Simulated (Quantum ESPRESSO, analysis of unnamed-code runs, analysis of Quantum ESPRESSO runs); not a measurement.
# Al-H pair in Si: local vibrational mode against experiment (Quantum ESPRESSO), part 2 of 2

How near does this set-up come to the measured local vibrational mode? Subject: Al-H pair in Si. Set-up: PBE, GBRV 1.5 PBE, 32-site cell, PBE lattice, k: the zone centre alone, smearing 0.5 eV. The model is a cell of 32 host atoms with Al put on another atom's site and H put in between. The frequencies come from force constants among the defect atom and its neighbours, with the masses of the isotopes named.

Quantum ESPRESSO 7.5; PBE, GBRV 1.5 PBE, 32-site cell, PBE lattice, k: the zone centre alone, smearing 0.5 eV.

So far: Starting point; Relaxation, charge 0.

### Step 3. Atom Si2 moved by 0.015 A along x

Force constants come from the forces after small displacements; symmetry gives the rest. One such run is shown.

This step: Quantum ESPRESSO plane-wave DFT, PBE, GBRV 1.5 PBE potentials; single point of a defect supercell.

pw.in

```
&CONTROL
  calculation = 'scf'
  prefix = 'pwscf'
  outdir = './tmp'
  pseudo_dir = './pseudo'
  tprnfor = .true.
  disk_io = 'low'
/
&SYSTEM
  ibrav = 0
  nat = 33
  ntyp = 3
  ecutwfc = 45
  ecutrho = 360
  nbnd = 68
  occupations = 'smearing'
  smearing = 'gaussian'
  degauss = 0.03674932
  nosym = .true.
/
&ELECTRONS
  conv_thr = 1d-10
  electron_maxstep = 100
  mixing_beta = 0.5
/
ATOMIC_SPECIES
Si    28.0850 si_pbe_v1.uspp.F.UPF
Al    26.9815 al_pbe_v1.uspp.F.UPF
H      1.0080 h_pbe_v1.4.uspp.F.UPF
CELL_PARAMETERS angstrom
  -5.4682344339    5.4682344339    5.4682344339
   5.4682344339   -5.4682344339    5.4682344339
   5.4682344339    5.4682344339   -5.4682344339
ATOMIC_POSITIONS crystal
Si     0.0028604231   -0.0002330714    0.4999891195
Si    -0.0104595300    0.2446565530    0.2444583707
[... 2 atom lines left out ...]
Si     0.2478773538   -0.0029312243    0.2480876775
Si     0.2478588058    0.2483978844   -0.0030766534
Si     0.2466510411    0.5001869948    0.7567226582
Si     0.2464622708    0.7571999483    0.5001322178
[... 1 atom line left out ...]
Si     0.4996971346    0.2488609725    0.7520103645
Al     0.5567079709    0.5002165581    0.5001575131
[... 11 atom lines left out ...]
Si     0.2125606355    0.5002515068    0.4998427717
[... 2 atom lines left out ...]
Si     0.5007486110    0.2329083306    0.5001301846
Si     0.5009791558    0.5001541747    0.2328050795
[... 4 atom lines left out ...]
Si     0.7680773711    0.7675343804    0.7674554477
H      0.3724137356    0.5002625129    0.4986853832
K_POINTS gamma
```

Started as:

```bash
$ OMP_NUM_THREADS=1 pw.x -in pw.in > pw.out
```

The program printed:

```text
[banner, memory and clock lines left out]
          URL

     gamma-point specific algorithms are used

     G-vector sticks info

     bravais-lattice index     =            0
     lattice parameter (alat)  =      17.8981  a.u.
     unit-cell volume          =    4413.6508 (a.u.)^3
     number of atoms/cell      =           33
     number of atomic types    =            3
     number of electrons       =       128.00
     number of Kohn-Sham states=           68
     kinetic-energy cutoff     =      45.0000  Ry
     charge density cutoff     =     360.0000  Ry
     scf convergence threshold =      1.0E-10
     mixing beta               =       0.5000
     number of iterations used =            8  plain     mixing
     Exchange-correlation=  SLA  PW   PBX  PBC
                           (   1   4   3   4   0   0   0)

     celldm(1)=  17.898087  celldm(2)=   0.000000  celldm(3)=   0.000000
     celldm(4)=   0.000000  celldm(5)=   0.000000  celldm(6)=   0.000000

     crystal axes: (cart. coord. in units of alat)
               a(1) = (  -0.577350   0.577350   0.577350 )
               a(2) = (   0.577350  -0.577350   0.577350 )
               a(3) = (   0.577350   0.577350  -0.577350 )

     reciprocal axes: (cart. coord. in units 2 pi/alat)
               b(1) = ( -0.000000  0.866025  0.866025 )
               b(2) = (  0.866025 -0.000000  0.866025 )
               b(3) = (  0.866025  0.866025  0.000000 )

     PseudoPot. # 1 for Si read from file:
     si_pbe_v1.uspp.F.UPF
     Pseudo is Ultrasoft + core correction, Zval =  4.0
     Generated by new atomic code, or converted to UPF format
     Using radial grid of  899 points,  6 beta functions with:
                l(1) =   0
                l(2) =   0
                l(3) =   1
                l(4) =   1
                l(5) =   2
                l(6) =   2
     Q(r) pseudized with  8 coefficients,  rinner =    0.900   0.900   0.900
                                                       0.900   0.900

     PseudoPot. # 2 for Al read from file:
     al_pbe_v1.uspp.F.UPF
     Pseudo is Ultrasoft + core correction, Zval =  3.0
     Generated by new atomic code, or converted to UPF format
     Using radial grid of  893 points,  3 beta functions with:
                l(1) =   0
                l(2) =   1
                l(3) =   2
     Q(r) pseudized with  8 coefficients,  rinner =    0.900   0.900   0.900
                                                       0.900   0.900

     PseudoPot. # 3 for H  read from file:
     h_pbe_v1.4.uspp.F.UPF
     Pseudo is Ultrasoft, Zval =  1.0
     Generated by new atomic code, or converted to UPF format
     Using radial grid of  615 points,  2 beta functions with:
                l(1) =   0
                l(2) =   0
     Q(r) pseudized with  8 coefficients,  rinner =    0.700

     atomic species   valence    mass     pseudopotential
     Si                4.00    28.08500     Si( 1.00)
     Al                3.00    26.98150     Al( 1.00)
     H                 1.00     1.00800     H ( 1.00)

     No symmetry found

   Cartesian axes

     site n.     atom                  positions (alat units)
         1        Si     tau(   1) = (   0.2868828   0.2904549  -0.2871520  )
         2        Si     tau(   2) = (   0.2884294  -0.0061532  -0.0059244  )
         3        Si     tau(   3) = (   0.2868347  -0.2874204   0.2908392  )
         4        Si     tau(   4) = (   0.8680867   0.0033216   0.0034801  )
         5        Si     tau(   5) = (  -0.0015709   0.2880379  -0.0018138  )
         6        Si     tau(   6) = (  -0.0014651  -0.0020875   0.2882902  )
         7        Si     tau(   7) = (   0.5832731   0.2905150  -0.0057069  )
         8        Si     tau(   8) = (   0.5836260  -0.0061231   0.2907132  )
         9        Si     tau(   9) = (  -0.2899160   0.2905663   0.2906875  )
        10        Si     tau(  10) = (   0.2893531   0.5789937  -0.0019932  )
        11        Al     tau(  11) = (   0.2561507   0.3213814   0.3214496  )
[...]
28        Si     tau(  28) = (   0.1441578  -0.1447395   0.7224296  )
        29        Si     tau(  29) = (  -0.1479963   0.7252564   0.1443512  )
        30        Si     tau(  30) = (  -0.1419666   0.4313398   0.4314532  )
        31        Si     tau(  31) = (  -0.1480417   0.1441023   0.7256208  )
        32        Si     tau(  32) = (   0.4427771   0.4434041   0.4434952  )
        33        H      tau(  33) = (   0.3617297   0.2141026   0.2159237  )

     number of k points=     1  Gaussian smearing, width (Ry)=  0.0367
                       cart. coord. in units 2pi/alat
        k(    1) = (   0.0000000   0.0000000   0.0000000), wk =   2.0000000

     Dense  grid:   254638 G-vectors     FFT dimensions: ( 120, 120, 120)

     Smooth grid:    90157 G-vectors     FFT dimensions: (  80,  80,  80)

     Initial potential from superposition of free atoms

     starting charge     127.9767, renormalised to     128.0000
     Starting wfcs are  129 randomized atomic wfcs

     Self-consistent Calculation

     iteration #  1     ecut=    45.00 Ry     beta= 0.50
     Davidson diagonalization with overlap
     ethr =  1.00E-02,  avg # of iterations =  3.0

     Threshold (ethr) on eigenvalues was too large:
[...]
total energy              =    -304.96859171 Ry
     estimated scf accuracy    <       0.17434831 Ry

     iteration #  3     ecut=    45.00 Ry     beta= 0.50
     Davidson diagonalization with overlap
     ethr =  1.36E-04,  avg # of iterations =  5.0

     negative rho (up, down):  1.381E-06 0.000E+00

     total energy              =    -304.97842402 Ry
     estimated scf accuracy    <       0.02396724 Ry

     iteration #  4     ecut=    45.00 Ry     beta= 0.50
     Davidson diagonalization with overlap
     ethr =  1.87E-05,  avg # of iterations = 18.0

     negative rho (up, down):  4.963E-06 0.000E+00

     total energy              =    -304.98476391 Ry
     estimated scf accuracy    <       0.00364223 Ry

     iteration #  5     ecut=    45.00 Ry     beta= 0.50
     Davidson diagonalization with overlap
     ethr =  2.85E-06,  avg # of iterations =  5.0

     negative rho (up, down):  8.346E-06 0.000E+00

     total energy              =    -304.98555627 Ry
     estimated scf accuracy    <       0.00028383 Ry

     iteration #  6     ecut=    45.00 Ry     beta= 0.50
     Davidson diagonalization with overlap
     ethr =  2.22E-07,  avg # of iterations =  6.0

     negative rho (up, down):  9.364E-06 0.000E+00

     total energy              =    -304.98563345 Ry
     estimated scf accuracy    <       0.00009649 Ry

     iteration #  7     ecut=    45.00 Ry     beta= 0.50
     Davidson diagonalization with overlap
     ethr =  7.54E-08,  avg # of iterations =  5.0

     negative rho (up, down):  9.865E-06 0.000E+00

     total energy              =    -304.98565389 Ry
     estimated scf accuracy    <       0.00000853 Ry

     iteration #  8     ecut=    45.00 Ry     beta= 0.50
     Davidson diagonalization with overlap
     ethr =  6.67E-09,  avg # of iterations = 12.0

     negative rho (up, down):  1.003E-05 0.000E+00

     total energy              =    -304.98565741 Ry
     estimated scf accuracy    <       0.00000218 Ry

     iteration #  9     ecut=    45.00 Ry     beta= 0.50
     Davidson diagonalization with overlap
     ethr =  1.70E-09,  avg # of iterations =  5.0

     negative rho (up, down):  1.005E-05 0.000E+00

     total energy              =    -304.98565799 Ry
     estimated scf accuracy    <       0.00000030 Ry

     iteration # 10     ecut=    45.00 Ry     beta= 0.50
     Davidson diagonalization with overlap
     ethr =  2.36E-10,  avg # of iterations = 12.0

     negative rho (up, down):  1.006E-05 0.000E+00

     total energy              =    -304.98565814 Ry
     estimated scf accuracy    <       0.00000007 Ry

     iteration # 11     ecut=    45.00 Ry     beta= 0.50
     Davidson diagonalization with overlap
     ethr =  5.66E-11,  avg # of iterations =  5.0

     negative rho (up, down):  1.006E-05 0.000E+00

     total energy              =    -304.98565816 Ry
     estimated scf accuracy    <          8.4E-09 Ry

     iteration # 12     ecut=    45.00 Ry     beta= 0.50
     Davidson diagonalization with overlap
     ethr =  6.59E-12,  avg # of iterations = 13.0

     negative rho (up, down):  1.005E-05 0.000E+00

     total energy              =    -304.98565817 Ry
     estimated scf accuracy    <          1.3E-09 Ry

     iteration # 13     ecut=    45.00 Ry     beta= 0.50
     Davidson diagonalization with overlap
     ethr =  1.01E-12,  avg # of iterations = 12.0

     negative rho (up, down):  1.005E-05 0.000E+00

     total energy              =    -304.98565817 Ry
     estimated scf accuracy    <          1.6E-10 Ry

     iteration # 14     ecut=    45.00 Ry     beta= 0.50
     Davidson diagonalization with overlap
     ethr =  1.22E-13,  avg # of iterations = 13.0

     negative rho (up, down):  1.005E-05 0.000E+00

     End of self-consistent calculation

          k = 0.0000 0.0000 0.0000 ( 11272 PWs)   bands (ev):

    -5.8727  -4.1545  -3.9439  -3.9437  -3.9063  -3.9017  -3.8996  -3.8737
    -3.8710  -3.8704  -3.8095  -3.8091  -3.2483  -1.9521  -1.8386  -1.8347
    -1.7539  -1.7539  -1.4334   0.1736   0.4367   0.4434   0.4474   0.4826
     0.4844   0.4869   0.5164   0.5179   0.6884   0.6888   1.0292   1.9256
     2.1678   2.1717   2.2342   2.2367   2.2605   2.2735   2.2737   2.2968
     2.4505   2.6009   2.6019   3.0647   3.1470   3.1512   3.1790   3.3195
     3.3205   4.4871   4.5144   4.5149   4.5490   4.6250   4.6565   4.6566
     4.6628   4.7215   4.7321   5.0815   5.0856   5.8663   6.0730   6.0773
     6.5034   6.5787   6.7669   6.7709

     the Fermi energy is     6.2907 ev

!    total energy              =    -304.98565817 Ry
     estimated scf accuracy    <          5.7E-11 Ry
     smearing contrib. (-TS)   =      -0.09344005 Ry
     internal energy E=F+TS    =    -304.89221811 Ry

     The total energy is F=E-TS. E is the sum of the following terms:
     one-electron contribution =      77.97296448 Ry
     hartree contribution      =      19.06930477 Ry
     xc contribution           =    -138.56488895 Ry
     ewald contribution        =    -263.36959842 Ry

     convergence has been achieved in  14 iterations

     negative rho (up, down):  1.005E-05 0.000E+00

     Forces acting on atoms (cartesian axes, Ry/au):

     atom    1 type  1   force =     0.00006873    0.00019633   -0.00005007
     atom    2 type  1   force =    -0.00746350    0.00017821    0.00012500
     atom    3 type  1   force =    -0.00004306    0.00001374    0.00015539
     atom    4 type  1   force =     0.00000240   -0.00021384   -0.00018420
     atom    5 type  1   force =     0.00016000   -0.00010958   -0.00005411
     atom    6 type  1   force =     0.00013421    0.00004591   -0.00018499
     atom    7 type  1   force =    -0.00001024   -0.00002137    0.00006187
     atom    8 type  1   force =     0.00016527    0.00005206   -0.00004166
     atom    9 type  1   force =     0.00000653    0.00027467    0.00008105
     atom   10 type  1   force =     0.00024368   -0.00011997   -0.00009846
[...]
atom   29 type  1   force =     0.00003876    0.00007402    0.00012964
     atom   30 type  1   force =     0.00225748   -0.00163023   -0.00159533
     atom   31 type  1   force =     0.00002374    0.00018551    0.00003705
     atom   32 type  1   force =    -0.00036026   -0.00003271   -0.00000729
     atom   33 type  3   force =    -0.00026363   -0.00007719    0.00002922

     Total force =     0.009469     Total SCF correction =     0.000010
```

The run converged, but on settings that a careful run would not use, so its numbers are not the defect's.

### Step 4. Local vibrational modes

Analysis of the runs above: force constants by central differences of Quantum ESPRESSO plane-wave DFT, PBE, GBRV 1.5 PBE potentials forces among the atoms nearest to a defect, the others at rest.

The run converged, but on settings that a careful run would not use, so its numbers are not the defect's.

### Step 5. Outcome

This set-up is not sound: a smearing of tenths of an eV fills levels on both sides of the Fermi level in part. For the record: Si-H stretch, 1H: computed 2182 cm⁻¹, measured 2201 cm⁻¹; 19 cm⁻¹ (1 %) below the measurement.

[Logs are printed without paths, hosts, clocks, repeated set-up lines and the standing remarks that a program may print on its own settings, such as how far it seeks lower states.]

[Hosts, paths, dates, database ids (printed as entryN), source tags and the programs' standing remarks are cut or masked in the printed files.]

[For some hosts the program warned that the k-mesh of the response run may be too coarse for force constants and the static dielectric constant; such warnings are not shown here.]
